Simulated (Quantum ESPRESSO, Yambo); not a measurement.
# CsI (Pm-3m): G0W0 with Yambo, start to end, part 2 of 3

Aim: the G0W0 gap of CsI (Pm-3m) on PBE, step by step.

Quantum ESPRESSO 7.5 and Yambo 5.3.0; PBE and many-body steps on it, plane waves. Known limits of the many-body steps: not at the basis limit; no spin-orbit coupling.

So far. Step 2 (Ground state): The gap is indirect, with the least direct gap 0.09 eV higher. Step 3 (Bands along the symmetry lines): The gap is 3.887 eV, as in the run before at this level.

## Step 4: Empty states on the mesh, 4×4×4 mesh, 157 bands

Level of this step: DFT, PBE, plane waves, norm-conserving pseudopotentials (Quantum ESPRESSO).

The sums over transitions need many empty states on a uniform mesh; this step solves for them.

pw.in

```
&control
  calculation = 'nscf'
  prefix = 'x'
  outdir = 'o'
  pseudo_dir = 'pseudo'
/
&system
  ibrav = 0
  nat = 2
  ntyp = 2
  ecutwfc = 76.0
  nbnd = 157
  force_symmorphic = .true.
/
&electrons
  conv_thr = 1e-9
  electron_maxstep = 80
  diago_full_acc = .true.
  diago_thr_init = 5e-6
/
ATOMIC_SPECIES
  Cs 132.91 Cs.upf
  I 126.9 I.upf
CELL_PARAMETERS angstrom
  4.5667000000 0.0000000000 0.0000000000
  0.0000000000 4.5667000000 0.0000000000
  0.0000000000 0.0000000000 4.5667000000
ATOMIC_POSITIONS crystal
  Cs 0.0000000000 0.0000000000 0.0000000000
  I 0.5000000000 0.5000000000 0.5000000000
K_POINTS automatic
  4 4 4 0 0 0
```

The run is started by

```bash
> OMP_NUM_THREADS=1 mpirun -n 4 pw.x -nk 4 -in pw.in > pw.out
```

The program printed:

```text
[banner, memory and clock lines left out]
Program PWSCF v.7.5 starts

     Atomic positions and unit cell read from directory:
     o/x.save/

     Message from routine setup:
     using ibrav=0 with symmetry is DISCOURAGED, use correct ibrav instead

     G-vector sticks info

     bravais-lattice index     =            0
     lattice parameter (alat)  =       8.6298  a.u.
     unit-cell volume          =     642.6937 (a.u.)^3
     number of atoms/cell      =            2
     number of atomic types    =            2
     number of electrons       =        34.00
     number of Kohn-Sham states=          157
     kinetic-energy cutoff     =      76.0000  Ry
     charge density cutoff     =     304.0000  Ry
     Exchange-correlation= PBE
                           (   1   4   3   4   0   0   0)

     celldm(1)=   8.629812  celldm(2)=   0.000000  celldm(3)=   0.000000
     celldm(4)=   0.000000  celldm(5)=   0.000000  celldm(6)=   0.000000

     crystal axes: (cart. coord. in units of alat)
               a(1) = (   1.000000   0.000000   0.000000 )
               a(2) = (   0.000000   1.000000   0.000000 )
               a(3) = (   0.000000   0.000000   1.000000 )

     reciprocal axes: (cart. coord. in units 2 pi/alat)
               b(1) = (  1.000000  0.000000  0.000000 )
               b(2) = (  0.000000  1.000000  0.000000 )
               b(3) = (  0.000000  0.000000  1.000000 )
     Pseudo is Norm-conserving + core correction, Zval =  9.0
     Generated using ONCVPSP code by D. R. Hamann
     Using radial grid of 2414 points,  8 beta functions with:
     Pseudo is Norm-conserving + core correction, Zval = 25.0
     Generated using ONCVPSP code by D. R. Hamann
     Using radial grid of 1188 points,  8 beta functions with:
     Cs                9.00   132.91000     Cs( 1.00)
     I                25.00   126.90000     I ( 1.00)

     48 Sym. Ops., with inversion, found

   Cartesian axes

     site n.     atom                  positions (alat units)
         1        Cs     tau(   1) = (   0.0000000   0.0000000   0.0000000  )
         2        I      tau(   2) = (   0.5000000   0.5000000   0.5000000  )

     number of k points=    10
                       cart. coord. in units 2pi/alat
        k(    1) = (   0.0000000   0.0000000   0.0000000), wk =   0.0312500
        k(    2) = (   0.0000000   0.0000000   0.2500000), wk =   0.1875000
        k(    3) = (   0.0000000   0.0000000  -0.5000000), wk =   0.0937500
[...]
k(    9) = (   0.2500000  -0.5000000  -0.5000000), wk =   0.1875000
        k(   10) = (  -0.5000000  -0.5000000  -0.5000000), wk =   0.0312500

     Dense  grid:    57555 G-vectors     FFT dimensions: (  48,  48,  48)

     The potential is recalculated from file :
     o/x.save/charge-density

     Starting wfcs are   18 randomized atomic wfcs +  139 random wfcs

     Band Structure Calculation

     End of band structure calculation

          k = 0.0000 0.0000 0.0000 (  7123 PWs)   bands (ev):

  -169.0728-115.9300-115.9300-115.9300 -38.3161 -38.3161 -38.3161 -38.3024
   -38.3024 -15.8789  -6.1663  -2.5761  -2.5761  -2.5761   4.4149   4.4149
     4.4149   8.3877   8.7083   8.7083  12.2976  12.2976  12.2976  14.7735
    14.7735  15.9352  15.9352  15.9352  16.8540  16.8540  16.8540  18.3279
[...]
[... 8 further rows ...]
[...]
70.9455  70.9456  71.3483  71.4613  71.4613

          k = 0.0000 0.0000 0.2500 (  7156 PWs)   bands (ev):

  -169.0728-115.9301-115.9300-115.9300 -38.3222 -38.3222 -38.3143 -38.3130
[...]
[... 8 further rows ...]
[...]
71.6306  71.6306  71.9773  72.0318  72.0512

          k = 0.0000 0.0000-0.5000 (  7224 PWs)   bands (ev):

  -169.0729-115.9302-115.9301-115.9301 -38.3354 -38.3354 -38.3275 -38.3273
[...]
38.3749  38.5163  39.2153  39.4885  40.0051  40.0051  40.6672  40.6672
     [... 8 further rows ...]
    70.7930  70.7930  70.8370  71.1224  71.4341  71.8787  72.2008  72.2330
    72.3418  72.3418  72.6305  72.6305  72.9211

          k = 0.0000 0.2500 0.2500 (  7179 PWs)   bands (ev):

     [... further k-points ...]

     highest occupied, lowest unoccupied level (ev):     4.5003    8.3877

     XML data file, pseudopotentials, collected wavefunctions
```

Run time: 39 s. Hardware: 4 MPI ranks of Arm Neoverse V1, shared host; peak memory 0.6 GiB.

This step gave:

```yaml
gap: 3.887 eV
k_of_the_valence_top: 0, -0.5, -0.5
k_of_the_conduction_bottom: 0, 0, 0
least_direct_gap: 3.973 eV
k_points_computed: 10
lowest_point_of_the_top_converged_band_above_the_valence_top: 62.4554 eV
```

On this mesh the gap is 3.887 eV.

## Step 5: Conversion and set-up

This step: Yambo 5.3.0; conversion and set-up on PBE, plane waves, norm-conserving pseudopotentials.

The states are converted to the many-body program's format and the q mesh is built.

The run is started by

```bash
> (cd o/x.save; p2y > p2y.log; mv SAVE ../..); yambo > setup.log
```

The program printed:

```text
 Yambo, version 5.3.0

 [02] CORE Variables Setup
 =========================

  [02.01] Unit cells
  ==================

  Cell kind             :  CUB
  Atoms in the cell     :  Cs  I
  number of Cs atoms    :  1
  number of I  atoms    :  1

  List of atomic masses
  Mass of Cs    :  132.9100
  Mass of I     :  126.9000

  List of atomic coordinates    : [cc]
  Cs1       :  0.000000  0.000000  0.000000  order 1
  I1       :  4.314906  4.314906  4.314906  order 2

  Alat factors          :  8.629812  8.629812  8.629812 [a.u.]
  Direct lattice volume :  642.6937 [a.u.]
  Direct lattice vectors:  A[ 1 ]  A[ 2 ]  A[ 3 ]
   A[ 1 ]:  1.000000  0.000000  0.000000  [iru]
   8.629812  0.000000  0.000000  [cc]
   A[ 2 ]:  0.000000  1.000000  0.000000  [iru]
   0.000000  8.629812  0.000000  [cc]
   A[ 3 ]:  0.000000  0.000000  1.000000  [iru]
   0.000000  0.000000  8.629812  [cc]

  Recip. lattice volume :  0.385954 [a.u.]
  Recip. lattice vectors:  B[ 1 ]  B[ 2 ]  B[ 3 ]
   B[ 1 ]:  1.000000  0.000000  0.000000  [iku]
   0.728079  0.000000  0.000000  [cc]
   B[ 2 ]:  0.000000  1.000000  0.000000  [iku]
   0.000000  0.728079  0.000000  [cc]
   B[ 3 ]:  0.000000  0.000000  1.000000  [iku]
   0.000000  0.000000  0.728079  [cc]

  [02.02] Symmetries
  ==================

  Inversion symmetry    : yes
  Spatial inversion     : yes
  Inversion index       :  25
  K-space Time-reversal : no
  Magnetic symmetries   : no
  Group table correct   : yes
  Symmetries units      :  [cc]

   [S  1]:  1.000000  0.000000  0.000000  0.000000  1.000000  0.000000  0.000000  0.000000  1.000000
   [S  2]: -1.000000  0.000000  0.000000  0.000000 -1.000000  0.000000  0.000000  0.000000  1.000000
   [S  3]: -1.000000  0.000000  0.000000  0.000000  1.000000  0.000000  0.000000  0.000000 -1.000000
[...]
[... 36 further rows ...]
   [S 47]:  0.000000  1.000000  0.000000  0.000000  0.000000 -1.000000  1.000000  0.000000  0.000000
   [S 48]:  0.000000 -1.000000  0.000000  0.000000  0.000000  1.000000  1.000000  0.000000  0.000000

  [02.03] Reciprocal space
  ========================

  nG shells         :   480
  nG charge         :   57555
  nG WFs            :   8816
  nC WFs            :   7224
  G-vecs. in first 48 shells:  [ Number ]
     1    7   19   27   33   57   81   93  123
    147   171   179   203   251   257   305   341   365
    389   437   461   485   515   587   619   691   739
[...]
1575  1647  1743
  ...
  Shell energy in first 48 shells:  [ mHa ]
[...]
8481.59      8746.63      9011.68      9276.73      9541.78      9806.83      10071.9      10602.0      10867.0
    11132.1      11397.1      11662.2      11927.2      12192.3      12722.4      12987.4      13252.5      13517.5
    13782.6      14047.6      14312.7
  ...

  [02.04] K-grid lattice
  ======================

  Compatible Grid is   : 3D
[...]
BZ  K-points                                      :   64

  K/Q-points units:
  rlu = crystal or reduced units; cc = cartesian coordinates; iku = interal k-units

  K [ 1]         [rlu]:  0.000000  0.000000  0.000000
         WF components:   7123
  K [ 2]         [rlu]:  0.000000  0.000000  0.250000
         WF components:   7156
  K [ 3]         [rlu]:  0.000000  0.000000 -0.500000
         WF components:   7224
[...]
K [ 8]         [rlu]:  0.250000  0.250000 -0.500000
[...]
K [ 9]         [rlu]:  0.250000 -0.500000 -0.500000
         WF components:   7180
  K [10]         [rlu]: -0.500000 -0.500000 -0.500000
         WF components:   7208

  [02.05] Energies & Occupations
  ==============================

  [X] === General ===
  [X] Electronic Temperature                        :  0.000000  0.000000 [eV K]
  [X] Bosonic    Temperature                        :  0.000000  0.000000 [eV K]
  [X] Finite Temperature mode                       : no
  [X] El. density                                   :  0.35700E+24 [cm-3]
  [X] Fermi Level                                   :  4.500338 [eV]

  [X] === Gaps and Widths ===
  [X] Conduction Band Min                           :  3.887360 [eV]
  [X] Valence Band Max                              :  0.000000 [eV]
  [X] Filled Bands                                  :  17
  [X] Empty Bands                                   :   18  157
  [X] Direct Gap                                    :  3.972814 [eV]
  [X] Direct Gap localized at k                     :  1
  [X] Indirect Gap                                  :  3.887360 [eV]
  [X] Indirect Gap between kpts                     :   6   1
  [X] Last valence band width                       :  1.295029 [eV]
  [X] 1st conduction band width                     :  3.311567 [eV]

  E @ K [ 1]:  [eV]
  -173.5731 -120.4303 -120.4303 -120.4303  -42.8164  -42.8164  -42.8164  -42.8027
  -42.80275 -20.37925 -10.66662  -7.07644  -7.07644  -7.07644  -0.08545  -0.08545
   -0.08545   3.88736   4.20800   4.20800   7.79727   7.79727   7.79727  10.27317
[...]
occ @ K [ 1]
[...]
E @ K [ 2]:  [eV]
[...]
occ @ K [ 2]
[...]
E @ K [ 3]:  [eV]
[...]
occ @ K [ 3]
[...]
E @ K [ 8]:  [eV]
[...]
occ @ K [ 8]
[...]
E @ K [ 9]:  [eV]
[...]
occ @ K [ 9]
[...]
E @ K [10]:  [eV]
[...]
occ @ K [10]
[...]
0.000000  0.000000  0.000000  0.000000  0.000000  0.000000  0.000000  0.000000
   0.000000  0.000000  0.000000  0.000000  0.000000  0.000000  0.000000  0.000000

 [03] Transferred momenta grid and indexing
 ==========================================

 IBZ Q-points                                      :  10
 BZ  Q-points                                      :   64

 K/Q-points units:
 rlu = crystal or reduced units; cc = cartesian coordinates; iku = interal k-units

 Q [ 1]         [rlu]:  0.000000  0.000000  0.000000
 Q [ 2]         [rlu]:  0.000000  0.000000  0.250000
 Q [ 3]         [rlu]:  0.000000  0.000000 -0.500000
[...]
Q [ 8]         [rlu]:  0.250000  0.250000 -0.500000
 Q [ 9]         [rlu]:  0.250000 -0.500000 -0.500000
 Q [10]         [rlu]: -0.500000 -0.500000 -0.500000

  [03.01] X indexes
  =================

   [03.01.01] Sigma indexes
   ========================

 [06] Game Over & Game summary
```

[end of part 2 of 3]

[Paths, hosts, dates, memory and timing lines, banners, echoed tables and standing remarks are left out of the program output.]

[Logs are printed without paths, hosts, clocks, repeated set-up lines and the standing remarks that a program may print on its own settings, such as how far it seeks lower states.]

[Runs of the session that timed out or met a known fault of the program may be left out.]

[Hosts, paths, dates, database ids (printed as entryN), source tags and the programs' standing remarks are cut or masked in the printed files.]
